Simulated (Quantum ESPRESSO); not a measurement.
## Magnetic state of CrB2 from several starts

Wanted: the moments of CrB2 and the energy of each order that was tried.

Method: PBE; plane waves with GBRV 1.5 PBE potentials, no spin-orbit coupling, in Quantum ESPRESSO 7.5.

This is a report of a sequence of runs, with most program output left out.

### Step 1. The structure

Symmetry: P6/mmm, No. 191, hexagonal system. Conventional cell: a = 2.970 Å, b = 2.970 Å, c = 3.070 Å, α = 90.00°, β = 90.00°, γ = 120.00°. Nearest to Cr lie 12 B at 2.30 Å. B has 3 B at 1.71 Å and 6 Cr at 2.30 Å nearest. Farther neighbours are not listed.

As a file:

```cif
data_structure
_symmetry_space_group_name_H-M 'P 1'
_symmetry_Int_Tables_number 1
_cell_length_a 2.9700
_cell_length_b 2.9700
_cell_length_c 3.0700
_cell_angle_alpha 90.000
_cell_angle_beta 90.000
_cell_angle_gamma 120.000
_cell_volume 23.45
loop_
_atom_site_label
_atom_site_type_symbol
_atom_site_fract_x
_atom_site_fract_y
_atom_site_fract_z
_atom_site_occupancy
Cr1 Cr 0.00000 0.00000 0.00000 1
B2 B 0.33333 0.66667 0.50000 1
B3 B 0.66667 0.33333 0.50000 1
```

The cell comes from the Crystallography Open Database.

### Step 2. Run 1 (ferro +)

The signs are those of the starting moments on the seeded atoms, the atoms that are given a moment.

Contents of pw.in:

```
&CONTROL
  calculation = 'scf'
  prefix = 'pwscf'
  outdir = './tmp'
  pseudo_dir = './pseudo'
  disk_io = 'nowf'
/
&SYSTEM
  ibrav = 0
  celldm(1) = 8
  nat = 3
  ntyp = 2
  ecutwfc = 40
  ecutrho = 280
  nbnd = 18
  occupations = 'smearing'
  smearing = 'fd'
  degauss = 0.00367493
  nspin = 2
  starting_magnetization(1) = 0.1786
  starting_magnetization(2) = 0
/
&ELECTRONS
  conv_thr = 6d-09
  electron_maxstep = 150
  mixing_beta = 0.3
/
ATOMIC_SPECIES
Cr     51.9961 cr_pbe_v1.5.uspp.F.UPF
B      10.8100 b_pbe_v1.4.uspp.F.UPF
CELL_PARAMETERS alat
   0.7015608237673    0.0000000000000    0.0000000000000
  -0.3507804118837    0.6075694956730    0.0000000000000
   0.0000000000000    0.0000000000000    0.7251824003251
ATOMIC_POSITIONS crystal
Cr      0.0000000000    0.0000000000    0.0000000000
B       0.3333333333    0.6666666667    0.5000000000
B       0.6666666667    0.3333333333    0.5000000000
K_POINTS automatic
12 12 12 0 0 0
```

Run with:

```console
$ OMP_NUM_THREADS=1 mpirun -n 4 pw.x -nk 4 -in pw.in > pw.out
```

It took 19 s on 4 MPI ranks of Intel Xeon Platinum 8259CL at 2.50GHz (Skylake/Cascade Lake), shared host; peak memory 0.32 GiB; 73 s of CPU time.

Spin moment in the atom's sphere by atom:

```
atom  spin moment in the atom's sphere (μB)
 Cr1                                   1.26
  B2                                  -0.02
  B3                                  -0.02
```

This step gave:

```
smearing term TS       : 0.01750 eV
magnetization          : 1.319 μB
absolute magnetization : 1.427 μB
final state            : ferromagnetic
```

Spin density in the ab plane at fractional z = 0.500, with atoms of B within 0.2 Å of it.

Ten even steps from '_' (-8.01 × 1e-3 e/Å³) to '@' (6.07 × 1e-3 e/Å³):
```
%%##++--::..__..__..::--++##%%
**++--::..________..::--++**##
==--::..__......__..::--==++++
::::..__........__..::::------
....__....__....__....::::::::
..____........____............
....__......__....____________
..____________....__......__..
..............____........____
..::::::::....__....__....__..
::------::::..__........__..::
==++++==--::..__......__..::--
**##**++--::..________..::--++
%%%%##++--::..__..__..::--++##
@@%%**==::............::==**%%
```
Columns run along a (3.0 Å), rows up along b (3.0 Å). Atoms in or near the plane, at fractional coordinates: B at (0.33, 0.67), B at (0.67, 0.33).

Valence density in the ab plane at fractional z = 0.500, with atoms of B within 0.2 Å of it. It is the smooth field of the valence electrons, not physical close to the nuclei.

Values in e/Å³, 15 rows by 15 columns:
```
0.21 0.23 0.29 0.38 0.51 0.67 0.80 0.86 0.80 0.67 0.51 0.38 0.29 0.23 0.21
0.25 0.29 0.36 0.48 0.63 0.77 0.84 0.84 0.77 0.63 0.48 0.36 0.29 0.25 0.23
0.32 0.38 0.48 0.61 0.71 0.74 0.74 0.74 0.71 0.61 0.48 0.38 0.32 0.29 0.29
0.43 0.51 0.63 0.71 0.68 0.64 0.64 0.68 0.71 0.63 0.51 0.43 0.38 0.36 0.38
0.57 0.67 0.77 0.74 0.64 0.64 0.64 0.74 0.77 0.67 0.57 0.51 0.48 0.48 0.51
0.72 0.80 0.84 0.74 0.64 0.64 0.74 0.84 0.80 0.72 0.67 0.63 0.61 0.63 0.67
0.83 0.86 0.84 0.74 0.68 0.74 0.84 0.86 0.83 0.80 0.77 0.71 0.71 0.77 0.80
0.83 0.80 0.77 0.71 0.71 0.77 0.80 0.83 0.86 0.84 0.74 0.68 0.74 0.84 0.86
0.72 0.67 0.63 0.61 0.63 0.67 0.72 0.80 0.84 0.74 0.64 0.64 0.74 0.84 0.80
0.57 0.51 0.48 0.48 0.51 0.57 0.67 0.77 0.74 0.64 0.64 0.64 0.74 0.77 0.67
0.43 0.38 0.36 0.38 0.43 0.51 0.63 0.71 0.68 0.64 0.64 0.68 0.71 0.63 0.51
0.32 0.29 0.29 0.32 0.38 0.48 0.61 0.71 0.74 0.74 0.74 0.71 0.61 0.48 0.38
0.25 0.23 0.25 0.29 0.36 0.48 0.63 0.77 0.84 0.84 0.77 0.63 0.48 0.36 0.29
0.21 0.21 0.23 0.29 0.38 0.51 0.67 0.80 0.86 0.80 0.67 0.51 0.38 0.29 0.23
0.20 0.21 0.25 0.32 0.43 0.57 0.72 0.83 0.83 0.72 0.57 0.43 0.32 0.25 0.21
```
Columns run along a (3.0 Å), rows up along b (3.0 Å). Atoms in or near the plane, at fractional coordinates: B at (0.33, 0.67), B at (0.67, 0.33).

### Step 3. Start 2: antiferro q=(0,1/2,0) +−

This order needs a doubled cell of 6 atoms. The wavevector q is in fractions of the reciprocal vectors of the crystal's primitive cell, as the cells of these inputs are built from it; moments change sign between cells as cos(2π q·R).

Contents of pw.in:

```
&CONTROL
  calculation = 'scf'
  prefix = 'pwscf'
  outdir = './tmp'
  pseudo_dir = './pseudo'
  disk_io = 'nowf'
/
&SYSTEM
  ibrav = 0
  celldm(1) = 8
  nat = 6
  ntyp = 3
  ecutwfc = 40
  ecutrho = 280
  nbnd = 29
  occupations = 'smearing'
  smearing = 'fd'
  degauss = 0.00367493
  nspin = 2
  starting_magnetization(1) = 0.1786
  starting_magnetization(2) = -0.1786
  starting_magnetization(3) = 0
/
&ELECTRONS
  conv_thr = 1.2d-08
  electron_maxstep = 150
  mixing_beta = 0.3
/
ATOMIC_SPECIES
Cr1    51.9961 cr_pbe_v1.5.uspp.F.UPF
Cr2    51.9961 cr_pbe_v1.5.uspp.F.UPF
B      10.8100 b_pbe_v1.4.uspp.F.UPF
CELL_PARAMETERS alat
   0.7015608237673    0.0000000000000    0.0000000000000
  -0.7015608237673    1.2151389913461    0.0000000000000
   0.0000000000000    0.0000000000000    0.7251824003251
ATOMIC_POSITIONS crystal
Cr1     0.0000000000    0.0000000000    0.0000000000
Cr2     0.0000000000    0.5000000000    0.0000000000
B       0.3333333333    0.3333333334    0.5000000000
B       0.3333333333    0.8333333333    0.5000000000
B       0.6666666667    0.1666666666    0.5000000000
B       0.6666666667    0.6666666666    0.5000000000
K_POINTS automatic
12 6 12 0 0 0
```

It took 91 s on 4 MPI ranks; peak memory 0.56 GiB; 6.1 min of CPU time.

Spin moment in the atom's sphere by atom:

```
atom  spin moment in the atom's sphere (μB)
 Cr1                                   1.29
 Cr2                                  -1.29
  B3                                   0.01
  B4                                  -0.01
  B5                                  -0.01
  B6                                   0.01
```

Read from the output:

```
smearing term TS       : 0.02707 eV
magnetization          : 0 μB
absolute magnetization : 2.997 μB
final state            : antiferromagnetic
```

Spin density in the ab plane at fractional z = 0.500, with atoms of B within 0.2 Å of it.

Ten even steps from '_' (-2.40 × 1e-2 e/Å³) to '@' (2.40 × 1e-2 e/Å³):
```
**++++==--::::::::::--==++++**
++====--::::::::::::--====++++
----::::::--==--::::::----====
::::::..::++++::..::::::::::::
....::::--==--::::............
::::--========--::::..______..
--++**%%%%%%**++--::..____..::
**##%%@@@@%%##**==--......--==
##%%@@@@@@%%####**++++++++**##
%%%%%%%%%%%%%%####**++**####%%
##############%%##====##%%####
**++++****######**++**######**
======++++**############**++++
----====++**##########**++====
::--==++++**########**++++==--
--====++**##########**++====--
==++++**############**++++====
****######**++**######****++++
######%%##====##%%############
%%%%####**++**####%%%%%%%%%%%%
####**++++++++**####%%@@@@@@%%
**==--......--==**##%%@@@@%%##
--::..____..::--++**%%%%%%**++
::..______..::::--========--::
..............::::--==--::::..
::::::::::::::..::++++::..::::
--====----::::::--==--::::::--
++++++====--::::::::::::--====
****++++==--::::::::::--==++++
##**++====--::::::::--====++**
```
Columns run along a (3.0 Å), rows up along b (5.9 Å). Atoms in or near the plane, at fractional coordinates: B at (0.33, 0.33), B at (0.33, 0.83), B at (0.67, 0.17), B at (0.67, 0.67).

Valence density in the ab plane at fractional z = 0.500, with atoms of B within 0.2 Å of it. It is the smooth field of the valence electrons, not physical close to the nuclei.

Ten even steps from '_' (0.20 e/Å³) to '@' (0.86 e/Å³):
```
____..::==##@@@@@@##==::..____
__..::==**%%@@@@%%**==::..____
..::==**##%%%%%%##**==::......
--==**####****####**==--::::::
++##%%%%******%%%%##++========
##@@@@%%****%%@@@@####******##
@@@@@@%%##%%@@@@@@@@%%####%%@@
@@@@%%####%%@@@@@@@@%%##%%@@@@
####******####@@@@%%****%%@@@@
++========++##%%%%******%%%%##
--::::::--==**####****####**==
........::==**##%%%%%%##**==::
______..::==**%%@@@@%%**==::..
______..::==##@@@@@@##==::..__
______..--++##@@@@##++--..____
____..::==##@@@@@@##==::..____
__..::==**%%@@@@%%**==::..____
..::==**##%%%%%%##**==::......
--==**####****####**==--::::::
++##%%%%******%%%%##++========
##@@@@%%****%%@@@@####******##
@@@@@@%%##%%@@@@@@@@%%####%%@@
@@@@%%####%%@@@@@@@@%%##%%@@@@
####******####@@@@%%****%%@@@@
++========++##%%%%******%%%%##
--::::::--==**####****####**==
........::==**##%%%%%%##**==::
______..::==**%%@@@@%%**==::..
______..::==##@@@@@@##==::..__
______..--++##@@@@##++--..____
```
Columns run along a (3.0 Å), rows up along b (5.9 Å). Atoms in or near the plane, at fractional coordinates: B at (0.33, 0.33), B at (0.33, 0.83), B at (0.67, 0.17), B at (0.67, 0.67).

### Step 4. Run 3 (antiferro q=(0,0,1/2) +−)

The cell is doubled to 6 atoms to hold this order.

Contents of pw.in:

```
&CONTROL
  calculation = 'scf'
  prefix = 'pwscf'
  outdir = './tmp'
  pseudo_dir = './pseudo'
  disk_io = 'nowf'
/
&SYSTEM
  ibrav = 0
  celldm(1) = 8
  nat = 6
  ntyp = 3
  ecutwfc = 40
  ecutrho = 280
  nbnd = 29
  occupations = 'smearing'
  smearing = 'fd'
  degauss = 0.00367493
  nspin = 2
  starting_magnetization(1) = 0.1786
  starting_magnetization(2) = -0.1786
  starting_magnetization(3) = 0
/
&ELECTRONS
  conv_thr = 1.2d-08
  electron_maxstep = 150
  mixing_beta = 0.3
/
ATOMIC_SPECIES
Cr1    51.9961 cr_pbe_v1.5.uspp.F.UPF
Cr2    51.9961 cr_pbe_v1.5.uspp.F.UPF
B      10.8100 b_pbe_v1.4.uspp.F.UPF
CELL_PARAMETERS alat
   0.7015608237673    0.0000000000000    0.0000000000000
  -0.3507804118837    0.6075694956730    0.0000000000000
   0.0000000000000    0.0000000000000    1.4503648006503
ATOMIC_POSITIONS crystal
Cr1     0.0000000000    0.0000000000    0.0000000000
Cr2     0.0000000000    0.0000000000    0.5000000000
B       0.3333333333    0.6666666667    0.2500000000
B       0.3333333333    0.6666666667    0.7500000000
B       0.6666666667    0.3333333333    0.2500000000
B       0.6666666667    0.3333333333    0.7500000000
K_POINTS automatic
12 12 6 0 0 0
```

Run time: 46 s. Hardware: 4 MPI ranks; peak memory 0.44 GiB; 3 min of CPU time.

Spin moment in the atom's sphere by atom:

```
atom  spin moment in the atom's sphere (μB)
 Cr1                                   1.43
 Cr2                                  -1.43
  B3                                   0.00
  B4                                   0.00
  B5                                   0.00
  B6                                   0.00
```

This step gave:

| Quantity | Value |
| --- | --- |
| smearing term TS | 0.04987 eV |
| magnetization | 0 μB |
| absolute magnetization | 3.372 μB |
| final state | antiferromagnetic |

### Step 5. Run 4 (antiferro q=(0,1/2,1/2) +−)

This order needs a doubled cell of 6 atoms.

Contents of pw.in:

```
&CONTROL
  calculation = 'scf'
  prefix = 'pwscf'
  outdir = './tmp'
  pseudo_dir = './pseudo'
  disk_io = 'nowf'
/
&SYSTEM
  ibrav = 0
  celldm(1) = 8
  nat = 6
  ntyp = 3
  ecutwfc = 40
  ecutrho = 280
  nbnd = 29
  occupations = 'smearing'
  smearing = 'fd'
  degauss = 0.00367493
  nspin = 2
  starting_magnetization(1) = 0.1786
  starting_magnetization(2) = -0.1786
  starting_magnetization(3) = 0
/
&ELECTRONS
  conv_thr = 1.2d-08
  electron_maxstep = 150
  mixing_beta = 0.3
/
ATOMIC_SPECIES
Cr1    51.9961 cr_pbe_v1.5.uspp.F.UPF
Cr2    51.9961 cr_pbe_v1.5.uspp.F.UPF
B      10.8100 b_pbe_v1.4.uspp.F.UPF
CELL_PARAMETERS alat
   0.7015608237673    0.0000000000000    0.0000000000000
  -0.7015608237673    1.2151389913461    0.0000000000000
  -0.3507804118837    0.6075694956730    0.7251824003251
ATOMIC_POSITIONS crystal
Cr1     0.0000000000    0.0000000000    0.0000000000
Cr2     0.0000000000    0.5000000000    0.0000000000
B       0.3333333333    0.0833333333    0.5000000000
B       0.3333333333    0.5833333333    0.5000000000
B       0.6666666667    0.9166666666    0.5000000000
B       0.6666666667    0.4166666666    0.5000000000
K_POINTS automatic
12 6 12 0 0 0
```

The job ended after 98 s (4 MPI ranks; peak memory 0.54 GiB; 6.5 min of CPU time).

This step gave:

```yaml
smearing_term_ts: 0.02666 eV
magnetization: 0 μB
absolute_magnetization: 3.321 μB
final_state: antiferromagnetic
largest_moment: 1.425 μB
```

### Step 6. Start 5: no spin polarisation

Contents of pw.in:

```
&CONTROL
  calculation = 'scf'
  prefix = 'pwscf'
  outdir = './tmp'
  pseudo_dir = './pseudo'
  disk_io = 'nowf'
/
&SYSTEM
  ibrav = 0
  celldm(1) = 8
  nat = 3
  ntyp = 2
  ecutwfc = 40
  ecutrho = 280
  nbnd = 17
  occupations = 'smearing'
  smearing = 'fd'
  degauss = 0.00367493
/
&ELECTRONS
  conv_thr = 6d-09
  electron_maxstep = 150
  mixing_beta = 0.3
/
ATOMIC_SPECIES
Cr     51.9961 cr_pbe_v1.5.uspp.F.UPF
B      10.8100 b_pbe_v1.4.uspp.F.UPF
CELL_PARAMETERS alat
   0.7015608237673    0.0000000000000    0.0000000000000
  -0.3507804118837    0.6075694956730    0.0000000000000
   0.0000000000000    0.0000000000000    0.7251824003251
ATOMIC_POSITIONS crystal
Cr      0.0000000000    0.0000000000    0.0000000000
B       0.3333333333    0.6666666667    0.5000000000
B       0.6666666667    0.3333333333    0.5000000000
K_POINTS automatic
12 12 12 0 0 0
```

Wall time 8.9 s (4 MPI ranks); peak memory 0.28 GiB; 35 s of CPU time.

This step gave:

- smearing term TS: 0.02148 eV
- final state: non-magnetic (no spin polarisation)

### Step 7. The states side by side

An order is kept where moments of 0.15 μB or more survive with the typed signs; meshes match where a doubled cell samples the same k points as the first cell.

Orders:

```
                     start        final state  typed order kept  energy over the lowest (meV a seeded atom)  largest site moment (μB)  net moment (μB a cell of the first run)  mesh matched  CPU time (s)
                   ferro +      ferromagnetic               yes                                       43.41                     1.256                                    1.319           yes         73.25
  antiferro q=(0,1/2,0) +-  antiferromagnetic               yes                                           0                      1.29                                        0           yes         363.4
  antiferro q=(0,0,1/2) +-  antiferromagnetic               yes                                       63.91                     1.427                                        0           yes           182
antiferro q=(0,1/2,1/2) +-  antiferromagnetic               yes                                       46.44                     1.425                                        0           yes           391
      no spin polarisation       non-magnetic                 -                                       118.9                         0                                        0           yes         34.95
```

### Step 8. Outcome

| Property | Result |
| --- | --- |
| lowest state found | antiferromagnetic (from antiferro q=(0,1/2,0) +-) |
| largest site moment | 1.29 μB |
| next state with moments | ferromagnetic, 43.4 meV a seeded atom higher |
| state without moments | 119 meV a seeded atom higher |

In words: This is the lowest of 5 collinear or spinless starts, no proof of the ground state.

[Logs and program files are shortened in this print: banners, set-up blocks, solver, clock and traceback lines can be left out without a mark of their own.]

[Logs are printed without paths, hosts, clocks, repeated set-up lines and the standing remarks that a program may print on its own settings, such as how far it seeks lower states.]

[Hosts, paths, dates, database ids (printed as entryN), source tags and the programs' standing remarks are cut or masked in the printed files.]

[Where a cell is said to come from a database of computed structures, the database is the Materials Project.]
